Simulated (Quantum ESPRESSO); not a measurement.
**O K-edge XANES of TiZnO3 (R-3)**

Aim: the near-edge shape at the O K edge of TiZnO3 (R-3), and what the core hole does to it.

Main program and level: Quantum ESPRESSO 7.5; X-ray absorption near-edge structure, plane-wave PAW LDA, one-electron final states by a Lanczos continued fraction.

### 1. Starting point

Symmetry: R-3, No. 148, trigonal system. Conventional cell: a = 5.129 Å, b = 5.129 Å, c = 14.084 Å, α = 90.00°, β = 90.00°, γ = 120.00°. Nearest to Zn lie 6 O at 2.05 to 2.26 Å. Ti has 6 O at 1.89 to 2.11 Å nearest. O has 2 Ti at 1.89 to 2.11 Å and 2 Zn at 2.05 to 2.26 Å nearest. Farther neighbours and most contacts between anions are not listed.

### 2. The field without a hole

A plain self-consistent run shows whether there is a gap, which decides the set-up of the core-hole run.

The PAW data sets are made with ld1.x, with reconstruction data.

Input file scf.in:

```
&control
   calculation='scf', prefix='x', pseudo_dir='../pp', outdir='tmp', tprnfor=.true.
/
&system
   ibrav=0, nat=10, ntyp=4, nbnd=52
   ecutwfc=52, ecutrho=560
   occupations='smearing', smearing='mv', degauss=0.015
/
&electrons
   conv_thr=1.0e-07, electron_maxstep=120
   mixing_beta=0.5
/
ATOMIC_SPECIES
Zn 1.0 Zn.lda-dn-kjpaw.UPF
Ti 1.0 Ti.lda-spn-kjpaw.UPF
O3 1.0 O.lda-n-kjpaw.UPF
O 1.0 O.lda-n-kjpaw.UPF
CELL_PARAMETERS angstrom
  2.56460013 1.48067258 4.69462364
  -2.56460013 1.48067258 4.69462364
  0.00000000 -2.96134515 4.69462364
ATOMIC_POSITIONS crystal
Zn   0.36067600 0.36067600 0.36067600
Zn   0.63932400 0.63932400 0.63932400
Ti   0.14560200 0.14560200 0.14560200
Ti   0.85439800 0.85439800 0.85439800
O3   0.77646000 0.43677200 0.05050000
O    0.43677200 0.05050000 0.77646000
O    0.05050000 0.77646000 0.43677200
O    0.56322800 0.94950000 0.22354000
O    0.22354000 0.56322800 0.94950000
O    0.94950000 0.22354000 0.56322800
K_POINTS automatic
6 6 6 0 0 0
```

Started as:

```console
$ OMP_NUM_THREADS=1 mpirun --oversubscribe --bind-to none -np 4 pw.x -nk 4 -in scf.in > scf.out
```

The program printed:

```text
     [... banner and references ...]
G-vector sticks info
     --------------------

     Using Slab Decomposition

     bravais-lattice index     =            0
     lattice parameter (alat)  =      10.4891  a.u.
     unit-cell volume          =     721.8174 (a.u.)^3
     number of atoms/cell      =           10
     number of atomic types    =            4
     number of electrons       =        84.00
     number of Kohn-Sham states=           52
     kinetic-energy cutoff     =      52.0000  Ry
     charge density cutoff     =     560.0000  Ry
     scf convergence threshold =      1.0E-07
     mixing beta               =       0.5000
     number of iterations used =            8  plain     mixing
     Exchange-correlation= SLA  PZ   NOGX NOGC
                           (   1   1   0   0   0   0   0)

     celldm(1)=  10.489096  celldm(2)=   0.000000  celldm(3)=   0.000000
     celldm(4)=   0.000000  celldm(5)=   0.000000  celldm(6)=   0.000000

     crystal axes: (cart. coord. in units of alat)
               a(1) = (   0.462041   0.266759   0.845788 )
               a(2) = (  -0.462041   0.266759   0.845788 )
               a(3) = (   0.000000  -0.533519   0.845788 )

     reciprocal axes: (cart. coord. in units 2 pi/alat)
               b(1) = (  1.082155  0.624783  0.394110 )
               b(2) = ( -1.082155  0.624783  0.394110 )
               b(3) = (  0.000000 -1.249565  0.394110 )

     PseudoPot. #1 for Zn:     Pseudo is Projector augmented-wave + core cor, Zval = 12.0

     PseudoPot. #2 for Ti:     Pseudo is Projector augmented-wave + core cor, Zval = 12.0

     ../pp/O.lda-n-kjpaw.UPF
     Pseudo is Projector augmented-wave + core cor, Zval =  6.0
     Shape of augmentation charge: PSQ
     Using radial grid of 1095 points,  4 beta functions with:
                l(1) =   0
                l(2) =   0
                l(3) =   1
                l(4) =   1
     Q(r) pseudized with 0 coefficients

     ../pp/O.lda-n-kjpaw.UPF
     Pseudo is Projector augmented-wave + core cor, Zval =  6.0
     Shape of augmentation charge: PSQ
     Using radial grid of 1095 points,  4 beta functions with:
                l(1) =   0
                l(2) =   0
                l(3) =   1
                l(4) =   1
     Q(r) pseudized with 0 coefficients

     atomic species   valence    mass     pseudopotential
     Zn               12.00     1.00000     Zn( 1.00)
     Ti               12.00     1.00000     Ti( 1.00)
     O3                6.00     1.00000     O ( 1.00)
     O                 6.00     1.00000     O ( 1.00)

     No symmetry found

   Cartesian axes

     site n.     atom                  positions (alat units)
         1        Zn     tau(   1) = (  -0.0000000   0.0000000   0.9151664  )
         2        Zn     tau(   2) = (  -0.0000000   0.0000000   1.6221979  )
         3        Ti     tau(   3) = (  -0.0000000   0.0000000   0.3694453  )
         4        Ti     tau(   4) = (  -0.0000000   0.0000000   2.1679191  )
         5        O3     tau(   5) = (   0.1569498   0.2966984   1.0688495  )
         6        O      tau(   6) = (   0.1784735  -0.2842717   1.0688495  )
         7        O      tau(   7) = (  -0.3354232  -0.0124267   1.0688495  )
         8        O      tau(   8) = (  -0.1784735   0.2842717   1.4685149  )
         9        O      tau(   9) = (  -0.1569498  -0.2966984   1.4685149  )
        10        O      tau(  10) = (   0.3354232   0.0124267   1.4685149  )

     number of k points=   112  Marzari-Vanderbilt smearing, width (Ry)=  0.0150

     Number of k-points >= 100: set verbosity='high' to print them.

     Dense  grid:   161473 G-vectors     FFT dimensions: (  80,  80,  80)

     Smooth grid:    36581 G-vectors     FFT dimensions: (  50,  50,  50)

     Initial potential from superposition of free atoms

     starting charge      83.9922, renormalised to      84.0000
     Starting wfcs are   62 randomized atomic wfcs
     Checking if some PAW data can be deallocated...

     per-process dynamical memory:   207.9 Mb

     Self-consistent Calculation

     iteration #  1     ecut=    52.00 Ry     beta= 0.50
     Davidson diagonalization with overlap
     ethr =  1.00E-02,  avg # of iterations =  2.0

     total energy              =   -1080.49950950 Ry
     estimated scf accuracy    <       3.36616785 Ry

     iteration #  2     ecut=    52.00 Ry     beta= 0.50
     Davidson diagonalization with overlap
     ethr =  4.01E-03,  avg # of iterations =  5.2

     total energy              =   -1078.77054484 Ry
     estimated scf accuracy    <      19.60068484 Ry

     iteration #  3     ecut=    52.00 Ry     beta= 0.50
     Davidson diagonalization with overlap
     ethr =  4.01E-03,  avg # of iterations =  2.0

     total energy              =   -1082.00926452 Ry
     estimated scf accuracy    <       0.64505627 Ry

     iteration #  4     ecut=    52.00 Ry     beta= 0.50
     Davidson diagonalization with overlap
     ethr =  7.68E-04,  avg # of iterations =  2.4

     total energy              =   -1082.00432452 Ry
     estimated scf accuracy    <       0.29412953 Ry

     iteration #  5     ecut=    52.00 Ry     beta= 0.50
     Davidson diagonalization with overlap
     ethr =  3.50E-04,  avg # of iterations =  2.0

     total energy              =   -1082.02469085 Ry
     estimated scf accuracy    <       0.03074286 Ry

[...]
c_bands:  1 eigenvalues not converged
[...]
total energy              =   -1082.03998868 Ry
[...]
iteration # 13     ecut=    52.00 Ry     beta= 0.50
     Davidson diagonalization with overlap
     ethr =  9.30E-10,  avg # of iterations =  5.4

     total energy              =   -1082.03998921 Ry
     estimated scf accuracy    <       0.00000161 Ry

     iteration # 14     ecut=    52.00 Ry     beta= 0.50
     Davidson diagonalization with overlap
     ethr =  9.30E-10,  avg # of iterations =  2.0

     total energy              =   -1082.03998902 Ry
     estimated scf accuracy    <       0.00000051 Ry

     iteration # 15     ecut=    52.00 Ry     beta= 0.50
     Davidson diagonalization with overlap
     ethr =  6.09E-10,  avg # of iterations =  4.0

     End of self-consistent calculation

     Number of k-points >= 100: set verbosity='high' to print the bands.

     the Fermi energy is     9.0558 ev

!    total energy              =   -1082.03998919 Ry
     total all-electron energy =    -11480.132764 Ry
     estimated scf accuracy    <       0.00000003 Ry
     smearing contrib. (-TS)   =       0.00000000 Ry
     internal energy E=F+TS    =   -1082.03998919 Ry

     The total energy is F=E-TS. E is the sum of the following terms:
     one-electron contribution =    -250.72703781 Ry
     hartree contribution      =     193.46739679 Ry
     xc contribution           =    -173.54442338 Ry
     ewald contribution        =    -493.64330600 Ry
     one-center paw contrib.   =    -357.59261878 Ry

     convergence has been achieved in  15 iterations

     Forces acting on atoms (cartesian axes, Ry/au):

     atom    1 type  1   force =     0.00002344   -0.00002870    0.00085182
     atom    2 type  1   force =    -0.00000367    0.00002894   -0.00085863
     atom    3 type  2   force =     0.00000713   -0.00000452    0.00007218
     atom    4 type  2   force =    -0.00001848   -0.00000151   -0.00008556
     atom    5 type  3   force =     0.00139233   -0.00095395    0.00368908
     atom    6 type  4   force =    -0.00152504   -0.00073331    0.00369398
     atom    7 type  4   force =     0.00012643    0.00168244    0.00369519
     atom    8 type  4   force =     0.00151602    0.00072874   -0.00370658
     atom    9 type  4   force =    -0.00138718    0.00096404   -0.00364158
     atom   10 type  4   force =    -0.00013098   -0.00168217   -0.00370990

     Total force =     0.010012     Total SCF correction =     0.000451

     XML data file, charge density, pseudopotentials, collected wavefunctions

=------------------------------------------------------------------------------=
   JOB DONE.
=------------------------------------------------------------------------------=
```

Run time: 2.3 min. Hardware: 4 MPI ranks of Intel Xeon 6975P-C (Granite Rapids), shared host; peak memory 0.38 GiB.

Absorbing atoms carry a label of their own (element plus a letter or digit), as the spectrum program needs them as separate species.

The mesh shows a gap of 3.01 eV, so the hole is first treated in a charged cell, without the excited electron.

### 3. Spectrum without a core hole, O atom 5

Without a hole the spectrum is the empty density of states of the right symmetry on the absorber, weighted by matrix elements. It needs only the small cell and serves as the baseline.

The absorber has 1 Ti at 1.89 Å, 1 Zn at 2.05 Å, 1 Ti at 2.11 Å and 1 Zn at 2.26 Å (4-fold, site symmetry 1).

Input file xspectra.in:

```
&input_xspectra
   calculation='xanes_dipole', edge='K'
   prefix='x', outdir='tmp', xiabs=3, xe0=9.314
   xonly_plot=.false., x_save_file='xanes.sav'
   xniter=3000, xcheck_conv=20, xerror=0.005
   xcoordcrys=.false., xepsilon(1)=1, xepsilon(2)=0, xepsilon(3)=0
/
&plot
   xnepoint=413, xemin=-10, xemax=45, terminator=.true., cut_occ_states=.true.
   xgamma=0.4
/
&pseudos
   filecore='../O.wfc'
/
&cut_occ
   cut_desmooth=0.1, cut_stepl=0.05, cut_stepu=0.05, cut_ierror=1e-5
/
5 5 5 0 0 0
```

Started as:

```console
$ OMP_NUM_THREADS=1 mpirun --oversubscribe --bind-to none -np 4 xspectra.x -nk 4 -in xspectra.in > xspectra.out
```

The program printed:

```text
     [... banner and references ...]
Reading input_file

     calculation: xanes_dipole

     xepsilon  [cartesian coordinates]:   1.000000   0.000000   0.000000

     xonly_plot: FALSE
        => complete calculation: Lanczos + spectrum plot

     filecore (core-wavefunction file): ../O.wfc

     main plot parameters:
        cut_occ_states: TRUE
        gamma_mode:  constant
        -> using xgamma [eV]:  0.40
        xemin [eV]: -10.00
        xemax [eV]:  45.00
        xnepoint:  413
        xe0 [eV]:   9.314000 (energy zero read in input file)

[...]
Results of STEP 1 successfully written in x_save_file
     x_save_file name:
     ->  xanes.sav
     x_save_file version:  2

     ... End STEP 1 ...

     ... Begin STEP 2 ...

     The spectrum is calculated using the following parameters:
        xe0 [eV]:    9.3140
        the occupied states are elimintate from the spectrum
        xemin [eV]: -10.00
        xemax [eV]:  45.00
        xnepoint:  413
        constant broadening parameter [eV]:    0.400
        Core level energy [eV]:  -543.1
         (from electron binding energy of neutral atoms in X-ray data booklet)

     Cross-section successfully written in xanes.dat

     ... End STEP 2 ...

                                END JOB XSpectra
```

Wall time 2.3 min (4 MPI ranks); peak memory 0.23 GiB; 9.1 min of CPU time.

The O K spectrum, O atom 5, no core hole (energy from the lowest empty level; intensity scaled to a mean of 1 over the first 20 eV; the points at xe0, where the cut of filled states can leave a spike, are interpolated; polarised curves are means over the symmetry-equivalent atoms):

```
E (eV)  isotropic  ε ⊥ c  ε ∥ c
  -2.0       0.08   0.07   0.09
  -1.5       0.11   0.10   0.13
  -1.0       0.16   0.14   0.19
  -0.5       0.29   0.24   0.37
   0.0       0.68   0.56   0.93
   0.5       1.27   1.11   1.58
   1.0       1.40   1.31   1.59
   1.5       0.76   0.72   0.86
   2.0       0.72   0.67   0.81
   2.5       1.16   1.10   1.28
   3.0       1.77   1.78   1.74
   3.5       1.67   1.80   1.40
   4.0       1.40   1.54   1.14
   4.5       1.68   1.83   1.38
   5.0       1.00   1.05   0.91
   5.5       0.63   0.62   0.66
   6.0       0.76   0.68   0.91
   6.5       0.98   0.86   1.22
   7.0       1.08   0.99   1.24
   7.5       1.13   1.11   1.17
   8.0       1.20   1.26   1.08
   8.5       1.10   1.22   0.86
   9.0       1.11   1.30   0.74
   9.5       1.32   1.56   0.83
  10.0       1.22   1.39   0.88
  10.5       0.87   0.89   0.83
  11.0       0.93   0.83   1.13
  11.5       1.27   0.99   1.81
  12.0       1.43   1.09   2.13
  12.5       1.42   1.18   1.90
  13.0       1.41   1.30   1.64
  13.5       1.18   1.19   1.17
  14.0       0.96   1.05   0.78
  14.5       0.86   0.99   0.60
  15.0       0.69   0.79   0.48
  15.5       0.55   0.61   0.41
  16.0       0.58   0.63   0.47
  16.5       0.60   0.65   0.51
  17.0       0.50   0.54   0.41
  17.5       0.52   0.59   0.38
  18.0       0.65   0.75   0.45
  18.5       0.69   0.80   0.46
  19.0       0.55   0.63   0.40
  19.5       0.45   0.48   0.39
  20.0       0.44   0.44   0.45
  20.5       0.46   0.46   0.46
  21.0       0.51   0.50   0.53
  21.5       0.56   0.52   0.64
  22.0       0.54   0.47   0.68
  22.5       0.46   0.41   0.56
  23.0       0.48   0.44   0.57
  23.5       0.56   0.53   0.61
  24.0       0.57   0.55   0.63
  24.5       0.61   0.55   0.73
  25.0       0.61   0.54   0.74
  25.5       0.62   0.55   0.78
  26.0       0.65   0.60   0.77
  26.5       0.69   0.67   0.73
  27.0       0.69   0.71   0.67
  27.5       0.67   0.70   0.61
  28.0       0.64   0.67   0.58
  28.5       0.61   0.63   0.56
  29.0       0.61   0.65   0.54
  29.5       0.62   0.68   0.51
  30.0       0.62   0.66   0.54
  30.5       0.62   0.66   0.56
  31.0       0.64   0.64   0.62
  31.5       0.65   0.64   0.67
  32.0       0.66   0.65   0.69
```

Main maxima below 24 eV (height): 0.9 eV (1.45), 3.2 eV (1.90), 4.4 eV (1.68), 7.9 eV (1.22), 9.7 eV (1.37) and 12.8 eV (1.44). A K edge sees empty p states; the first features are O p mixed into the empty d states of the Ti neighbours, and the broad ones above probably into the cations' higher empty bands.

### 4. Another broadening

The final state's lifetime shortens with energy, so measured features broaden above the edge; the saved Lanczos coefficients are redrawn with a width that grows.

Input file xspectra_plot.in:

```
&input_xspectra
   calculation='xanes_dipole', edge='K'
   prefix='x', outdir='tmp', xiabs=3, xe0=9.314
   xonly_plot=.true., x_save_file='xanes.sav'
   xniter=3000, xcheck_conv=20, xerror=0.005
   xcoordcrys=.false., xepsilon(1)=1, xepsilon(2)=0, xepsilon(3)=0
/
&plot
   xnepoint=413, xemin=-10, xemax=45, terminator=.true., cut_occ_states=.true.
   gamma_mode='variable', gamma_energy(1)=4, gamma_energy(2)=25, gamma_value(1)=0.3, gamma_value(2)=2.5
/
&pseudos
   filecore='../O.wfc'
/
&cut_occ
   cut_desmooth=0.1, cut_stepl=0.05, cut_stepu=0.05, cut_ierror=1e-5
/
5 5 5 0 0 0
```

Started as:

```console
$ OMP_NUM_THREADS=1 xspectra.x -in xspectra_plot.in > xspectra_plot.out
```

The program printed:

```text
     [... banner and references ...]
Reading input_file
     -------------------------------------------------------------------------

     calculation: xanes_dipole

     xonly_plot: TRUE
        => only the spectrum plot

     main plot parameters:
        cut_occ_states: TRUE
        gamma_mode:  variable
        -> first, constant up to point ( 4.00, 0.30) [eV]
        -> then, linear up to point (25.00, 2.50) [eV]
        -> finally, constant up to xemax
        xemin [eV]: -10.00
        xemax [eV]:  45.00
        xnepoint:  413
[...]
xemin [eV]: -10.00
        xemax [eV]:  45.00
        xnepoint:  413
        energy-dependent broadening parameter:
         -> first, constant up to point ( 4.00, 0.30) [eV]
         -> then, linear up to point (25.00, 2.50) [eV]
         -> finally, constant up to xemax
        Core level energy [eV]:  -543.1
         (from electron binding energy of neutral atoms in X-ray data booklet)

     Cross-section successfully written in xanes.dat

     -------------------------------------------------------------------------
                                END JOB XSpectra
     -------------------------------------------------------------------------
[key lines of the parts left out:]
Fermi level [eV]:   7.8083
```

The job ended after 5.6 s (1 MPI rank; peak memory 0.05 GiB).

With a Lorentzian half width 0.3 eV up to 4 eV, rising linearly to 2.5 eV at 25 eV (counted from xe0, 1.5 eV below the zero used here), the maxima are 0.9 eV (1.66), 3.2 eV (1.99), 4.4 eV (1.58), 9.5 eV (1.14) and 12.1 eV (1.16).

### 5. Reference energy of the cell

The photon energy needs a difference of total energies, so the cell and mesh of the coming hole run are first run without a hole.

Input file scf.in:

```
&control
   calculation='scf', prefix='x', pseudo_dir='../pp', outdir='tmp', tprnfor=.true.
/
&system
   ibrav=0, nat=10, ntyp=3, nbnd=46
   ecutwfc=52, ecutrho=560
   occupations='fixed'
/
&electrons
   conv_thr=1.0e-07, electron_maxstep=120
   mixing_beta=0.5
/
ATOMIC_SPECIES
Zn 1.0 Zn.lda-dn-kjpaw.UPF
Ti 1.0 Ti.lda-spn-kjpaw.UPF
O 1.0 O.lda-n-kjpaw.UPF
CELL_PARAMETERS angstrom
  -5.12920026 0.00000000 0.00000000
  2.56460013 -4.44201773 0.00000000
  2.56460013 1.48067258 4.69462364
ATOMIC_POSITIONS crystal
Zn   0.72135200 0.36067600 0.08202800
Zn   0.27864800 0.63932400 0.91797200
Ti   0.29120400 0.14560200 0.43680600
Ti   0.70879600 0.85439800 0.56319400
O    0.48727200 0.05050000 0.26373200
O    0.82696000 0.77646000 0.26373200
O    0.21323200 0.43677200 0.26373200
O    0.17304000 0.22354000 0.73626800
O    0.51272800 0.94950000 0.73626800
O    0.78676800 0.56322800 0.73626800
K_POINTS automatic
5 5 5 0 0 0
```

Started as:

```console
$ OMP_NUM_THREADS=1 mpirun --oversubscribe --bind-to none -np 4 pw.x -nk 4 -in scf.in > scf.out
```

The program printed:

```text
     [... banner and references ...]
[banner, memory and clock lines left out]
using ibrav=0 with symmetry is DISCOURAGED, use correct ibrav instead

     G-vector sticks info

     bravais-lattice index     =            0
     lattice parameter (alat)  =       9.6928  a.u.
     unit-cell volume          =     721.8174 (a.u.)^3
     number of atoms/cell      =           10
     number of atomic types    =            3
     number of electrons       =        84.00
[...]
Forces acting on atoms (cartesian axes, Ry/au):

     atom    1 type  1   force =    -0.00000000   -0.00000000    0.00089612
     atom    2 type  1   force =    -0.00000000   -0.00000000   -0.00089612
     atom    3 type  2   force =     0.00000000    0.00000000    0.00009162
[...]
atom    9 type  3   force =    -0.00140891    0.00094361   -0.00374852
     atom   10 type  3   force =    -0.00011273   -0.00169196   -0.00374852

     Total force =     0.010158     Total SCF correction =     0.000293

     XML data file, charge density, pseudopotentials, collected wavefunctions
[key lines of the parts left out:]
!    total energy              =   -1082.03997995 Ry
convergence has been achieved in  18 iterations
```

The job ended after 47 s (4 MPI ranks; peak memory 0.3 GiB).

Reference energy: -156195.163 eV with the cores included.

(Part 1 of 4 ends here.)

[Banner, clock and machine lines of the logs are left out without a mark of their own.]

[Logs are printed without paths, hosts, clocks, repeated set-up lines and the standing remarks that a program may print on its own settings, such as how far it seeks lower states.]

[Hosts, paths, dates, database ids (printed as entryN), source tags and the programs' standing remarks are cut or masked in the printed files.]

[Lists of maxima count a maximum above −3 eV only where it reaches 4 % of the highest in the window and stands out from its surroundings by 2 % of it (1.5 % where it reaches 55 %); shoulders and weaker maxima are passed over, and of the rest the first, up to two pre-edge ones and the few strongest are named.]
